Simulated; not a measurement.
# Si3N4 (P6_3/m): Mg_Si, q = −1, part 2 of 2

Aim: the structure, spin and electronic states of Mg_Si in Si3N4 (P6_3/m) with charge −1. The model is a cell of 126 host atoms with 1 Si taken out and 1 Mg put in.

Plane-wave PAW DFT, PBEsol; relaxation and single points of a defect supercell at fixed charge in a uniform background.

So far: The structure; Geometry, PBEsol.

### Step 3. Single point on the relaxed structure

Level of this step: plane-wave PAW DFT, PBEsol; single point of a charged defect supercell on the structure relaxed with PBEsol; PAW set soft_1.

The relaxed structure is kept and the sampling changed to a 2×2×2 shifted mesh. This run also reports how far each state near the gap is spread, and the spin density at the nuclei.

The sampling is now a 2×2×2 shifted mesh.

Contents of qm1_M1.point/input.yaml:

```yaml
crystal:
  checkpoint: "../qm1_M1.relax.run"
  host: checkpoint
total_charge: -1
basis:
  ecutwfc: 420
  xc_grid: 2
hamiltonian:
  xc: pbesol
  pseudopotentials: { kind: paw, paw: { folder: soft_1 }, xc_functional: pbe }
kpoints:
  mp_grid: { grid: [2, 2, 2], shift: [0.5, 0.5, 0.5] }
magnetization:
  spin_polarized: true
  initial_magnetization: 1
  spin_locking: { lock_magnetization: hard }
scf:
  occupations: { method: fermi_dirac, width: 0.01 }
  max_iter: 100
output:
  forces: true
  eigenvalues: true
  charged_corrections:
    epsilon: [4.29, 4.29, 4.37]
    static_epsilon: [8.29, 8.29, 8.25]
    defect_position: [0.352834, 0.473222, 0.583333]
  eigenstates: { localisation: true }
  populations: true
  efg: {}
checkpoint:
  read: "../qm1_M1.relax.run"
  write: "../qm1_M1.point.run"
  compress: false
  write_wavefunctions: false
  write_every: 100000
```

Started as:

```sh
$ dft run input.yaml --threads 4 --pin off --max-ram 15073MiB --backend cpu --events-out ev --progress --plain --runs-dir out
```

Numbers of over 12 decimals in the logs are rounded to 6 here.

The log of the run:

```text
[...]
crystal.checkpoint: the structure is that of <dir>, a `relax` run, at its step 9: its result, under pbesol at a charge of -1 e; 126 atoms read, 0 with a starting moment; crystal.structure_sha256 for this input is
[...]
Crystal: 126 atoms, lattice volume = 1318.628 Å³
Basis set: ecut = 420 eV, 25805 PW (Γ), exchange–correlation on 180×180×120 points (8 copies of the dense FFT grid, shifted against one another)
Bands: 418, of which v1, the nominal top of the filled ones, is band 292 counted from 1 (291 counted from 0)
Symmetry: 1 space group operations
[...]
k-points: 4 of 8 (time reversal used)
[...]
Stability of the state it starts from, as read at its close in the collinear treatment: not read negative (Ritz values of 1 − χ₀K, real part plus size of imaginary part, from 1.1 to 1.3, by its mixing steps under no symmetry); [...]
Starting moments: Σ|m| = 1 μB on 126 of 126 sites; this step starts from the density that it was given
[...]
iter 1 solved again at ethr=1.94e-5 eV; its pass at ethr=3.10e-3 eV (dr2=1.13e-1 eV) is discarded
SCF iter   1: F=—  HF=-62241.846815 eV  |F-HF|=—  |Δ(HF+E_count)|=         —  Δρ=1.87e-3 (↑1.50e-5 ↓1.87e-3)  dr2=1.11e-1  dr2_m=1.06e-2  M=1.000 μB ∫|m|=1.074 μB  β_m=0.30  ethr=1.94e-5  ⟨swp⟩=7.0  Hψ=26037  notcnv=0
[...]
spin=Collinear: Kerker preconditioning applied to the charge; magnetization (m = ρ↑ − ρ↓) channel mixes plain (no charge-response kernel on spin).
SCF iter   2: F=—  HF=-62241.843773 eV  |F-HF|=—  |Δ(HF+E_count)|=   3.04e-3  Δρ=9.20e-4 (↑2.42e-4 ↓9.20e-4)  dr2=2.00e-2  dr2_m=2.01e-3  M=1.000 μB ∫|m|=1.072 μB  β_m=0.26  ethr=1.91e-5  ⟨swp⟩=1.8  Hψ=4669  notcnv=0
[...]
SCF iter  18: F=-62241.841057 eV  HF=-62241.841057 eV  |F-HF|=1.80e-9  |Δ(HF+E_count)|=   1.09e-9  Δρ=2.14e-7 (↑4.05e-8 ↓2.14e-7)  dr2=2.08e-9  dr2_m=1.32e-10  M=1.000 μB ∫|m|=1.072 μB  ethr=2.52e-12  ⟨swp⟩=2.0  Hψ=5132  notcnv=0
SCF 1 converged in 18 iterations: F = -62241.841057 eV  dr2 = 2.08e-9
[...]
SCF converged after 18 iterations
[...]
Magnetization: 1.0000 μB (292.0000 up, 291.0000 down)
Absolute magnetization: 1.0736 μB (∫|ρ↑−ρ↓|, with the PAW one-centre terms)
[...]
Per-site moments (μB) at R_I (Å): [(-2.567585958666823e-5, 0.711558), (-6.389258933385466e-5, 0.682300), (-2.031351790161393e-5, 0.711106), [... 123 left out ...]
Free energy (F): -62241.841057 eV
[...]
Internal energy: -62241.834167 eV  (E = F + TS)
E sigma→0 (E₀):  -62241.837612 eV
Entropy (-TS):   -0.006890 eV (-0.055 meV/atom)
Fermi energy:    8.125628 (↑ 10.332783, ↓ 8.125514) eV
[...]
--- Forces (eV/Å), atoms counted from 1 ---
  atom   1  Si     0.00743799    -0.00376484    -0.00074484
  atom   2  Si     0.07542426    -0.04422323     0.01711533
  [... 41 atoms left out ...]
  atom  44  Mg     0.00370036    -0.02515855     0.00058184
  [... 4 atoms left out ...]
  atom  49  Si     0.03586601     0.01549957     0.04341343
  [... 2 atoms left out ...]
  atom  52  Si     0.00413138     0.08822001     0.00596451
  [... 3 atoms left out ...]
  atom  56  Si    -0.07679075    -0.03857283    -0.00467871
  [... 5 atoms left out ...]
  atom  62  N      0.02144817    -0.01012281     0.00291995
  [... 4 atoms left out ...]
  atom  67  N     -0.02911416    -0.01185466    -0.00054558
  [... 3 atoms left out ...]
  atom  71  N     -0.01223359     0.04827191    -0.00115488
  [... 14 atoms left out ...]
  atom  86  Si     0.06922931    -0.03032163    -0.01353691
  [... 26 atoms left out ...]
  atom 113  N     -0.01397810     0.04513016     0.00330964
  [... 13 atoms left out ...]
  max |Σ_I F_I| component: 1.45e-5 eV/Å
--- PAW observables at the nuclei: V_zz in 10²¹ V/m², potentials from the cell's mean, atoms counted from 1 ---
  [... 2 lines on atoms farther from the defect left out ...]
  atom   2  Si V_zz =    -2.785297   η = 0.5178   by run symmetry: allowed
            electrostatic potential = -1360.367526 V   contact ρ = 12820.562655 e/Å³   contact ρ_s (e/Å³): all electrons -0.043865, valence -0.043114
  [... 82 lines on atoms farther from the defect left out ...]
  atom  44  Mg V_zz =    -0.759055   η = 0.6265   by run symmetry: allowed
[...]
atom  49  Si V_zz =    -3.040246   η = 0.4177   by run symmetry: allowed
[...]
atom  52  Si V_zz =    -2.269567   η = 0.4035   by run symmetry: allowed
[...]
atom  56  Si V_zz =    -2.433494   η = 0.6203   by run symmetry: allowed
[...]
atom  62  N  V_zz =    -4.131722   η = 0.0805   by run symmetry: allowed
[...]
atom  67  N  V_zz =    +3.080252   η = 0.0942   by run symmetry: allowed
[...]
atom  71  N  V_zz =    +3.026437   η = 0.3521   by run symmetry: allowed
[...]
atom  86  Si V_zz =    -2.780989   η = 0.5116   by run symmetry: allowed
[...]
atom 113  N  V_zz =    +3.034640   η = 0.3564   by run symmetry: allowed
[...]
F Makov-Payne    = n/a  (the rows are of the electrons' constant alone; dft place-levels tells what screens the charge)
[...]
--- Band table (eV; the first three rows and the last of 8) ---
[...]
[... further k-points left out ...]
--- Löwdin populations: 126 sites ---
  site symbol       q [e]    m [muB]
     0     Si      2.6475    -0.0002
     1     Si      2.6773    -0.0031
  [... 41 atoms left out ...]
    43     Mg      8.3953    -0.0019
  [... 4 atoms left out ...]
    48     Si      2.6669    -0.0018
  [... 2 atoms left out ...]
    51     Si      2.6646    -0.0031
  [... 3 atoms left out ...]
    55     Si      2.6664    -0.0049
  [... 5 atoms left out ...]
    61      N      5.9986     0.2911
  [... 4 atoms left out ...]
    66      N      6.0834     0.0674
  [... 3 atoms left out ...]
    70      N      6.1025     0.0541
  [... 14 atoms left out ...]
    85     Si      2.6772    -0.0031
  [... 26 atoms left out ...]
   112      N      6.1023     0.0545
  [... 13 atoms left out ...]
  spilling = 0.014023 (of n_electrons = 583.000000)
```

It took 12 min on 4 threads of Arm Neoverse V1, shared host; peak memory 9.9 GiB; 45 min of CPU time.

Under PBEsol at a 2×2×2 shifted mesh the largest force component on this structure is 0.10 eV/Å.

States next to the filling edge at the first k-point, on the run's own zero (eigenstates.tsv). The participation number counts the atoms that a state is spread over, of 126; bands count from 0.

```tsv
spin	band	energy (eV)	occupation	participation	largest share on	share
down	286	7.665	1.00	31.3	N113	0.10
down	287	7.711	1.00	29.0	N64	0.10
down	288	7.818	1.00	27.1	N71	0.12
down	289	7.855	1.00	30.6	N67	0.10
down	290	8.064	1.00	16.9	N67	0.17
down	291	8.133	0.31	7.0	N62	0.33
down	292	12.597	0.00	92.3	Si3	0.02
down	293	12.694	0.00	102.8	Si100	0.02
down	294	12.718	0.00	97.1	Si13	0.03
down	295	12.864	0.00	83.9	Si93	0.02
down	296	12.907	0.00	82.1	Si92	0.02
up	286	7.606	1.00	32.0	N113	0.12
up	287	7.671	1.00	40.3	N64	0.07
up	288	7.723	1.00	34.1	N62	0.09
up	289	7.803	1.00	31.9	N71	0.09
up	290	7.847	1.00	38.9	N62	0.09
up	291	8.001	1.00	17.7	N67	0.17
up	292	12.594	0.00	92.3	Si3	0.02
up	293	12.690	0.00	103.8	Si100	0.02
up	294	12.715	0.00	96.6	Si13	0.03
up	295	12.862	0.00	84.1	Si93	0.02
up	296	12.904	0.00	82.5	Si92	0.02
```

Löwdin populations of the atoms near the centre, and their excess over far atoms of the same element, which can also hold differences between inequivalent host sites (the log counts sites from 0):

```tsv
atom	distance from the centre (Å)	electrons	excess
Mg44	0.06	8.395	-
N67	1.90	6.083	0.176
N62	1.95	5.999	0.091
N71	1.95	6.103	0.195
N113	1.95	6.102	0.194
Si2	2.91	2.677	0.029
Si86	2.91	2.677	0.029
Si56	3.05	2.666	0.018
```

The largest moments in the atoms' spheres: N62 0.18, N20 0.07, N104 0.07, N67 0.04, N113 0.03, N71 0.03 μB.

Contact couplings A = (2/3) μ0 ge μB gN μN ρs / (2S h), for each element's most abundant magnetic isotope:

```tsv
atom	isotope	distance from the centre (Å)	contact spin density (e/Å³)	A (MHz)
Si56	29Si	3.05	-0.0938	12.4
Si52	29Si	3.07	-0.0881	11.6
Si2	29Si	2.91	-0.0439	5.8
Si86	29Si	2.91	-0.0436	5.7
N62	14N	1.95	0.105	5.0
Si14	29Si	4.18	-0.0302	4.0
Si98	29Si	4.18	-0.0299	3.9
Si10	29Si	4.17	-0.0298	3.9
Si94	29Si	4.18	-0.0294	3.9
Si49	29Si	3.08	-0.0258	3.4
```

From the caveats of place-levels on the PBEsol run of this state at a 2×2×2 shifted mesh, each cut to its opening words:

- charge −1 (1 μB): it parts from the run at its places by a charge that spreads by about 4.7 Å along one vector (2 Å or more is wide), by its potential at epsilon [4.29, 4.29, [...]

### Step 4. Results

| Property | Result |
| --- | --- |
| charge | −1 |
| total moment | 1.00 μB, locked in the input |
| energy gained in the first finished relaxation of this state as set up | 7.83 eV, from the randomly displaced start |
| largest displacement from the ideal sites | 0.22 Å |
| neighbours of Mg44 | N 1.92, N 1.92, N 1.95, N 1.96, Si 2.91, Si 2.91 Å |
| correction by place-levels, image charge and alignment (PBEsol) | 0.23 eV |
| move of Mg44 off its site | 0.06 Å |
| states at the filling edge | filled in part |
| largest moment in an atom's sphere | 0.18 μB on N62 |

At charge −1 the cell relaxes by 7.83 eV from its start (a figure that depends in part on that start) in its first finished relaxation; after the last one (PBEsol) atoms stand up to 0.22 Å from the ideal sites. place-levels (PBEsol) holds charge −1 at 1 μB, and puts (0/−1) at 0.16 eV and (−1/−2) at 0.66 eV above the valence top, with a gap of 4.19 eV. The energy fell by 7.832 eV from the randomly displaced start; against the sites as typed, N71 ends farthest off, by 0.22 Å, once the mean shift is taken out. Against a neutral run at the same places, place-levels reads the difference in charge as wide (4.69 Å where it is widest against the cell, wide from 1.98 Å); the carrier so read can be that of either run. Under PBEsol at a 2×2×2 shifted mesh, some levels at the filling edge are filled in part, under a smearing of 0.01 eV. Keep in mind: the images are only 8.7 Å apart; PBEsol makes the gap too small and tends to spread out bound carriers.

[Logs are printed without paths, hosts, clocks, repeated set-up lines and the standing remarks that a program may print on its own settings, such as how far it seeks lower states.]

[Hosts, paths, dates, database ids (printed as entryN), source tags and the programs' standing remarks are cut or masked in the printed files.]

[A defect's name tells the site on which it was built; relaxed atoms can leave that site.]

[For some hosts the program warned that the k-mesh of the response run may be too coarse for force constants and the static dielectric constant; such warnings are not shown here.]
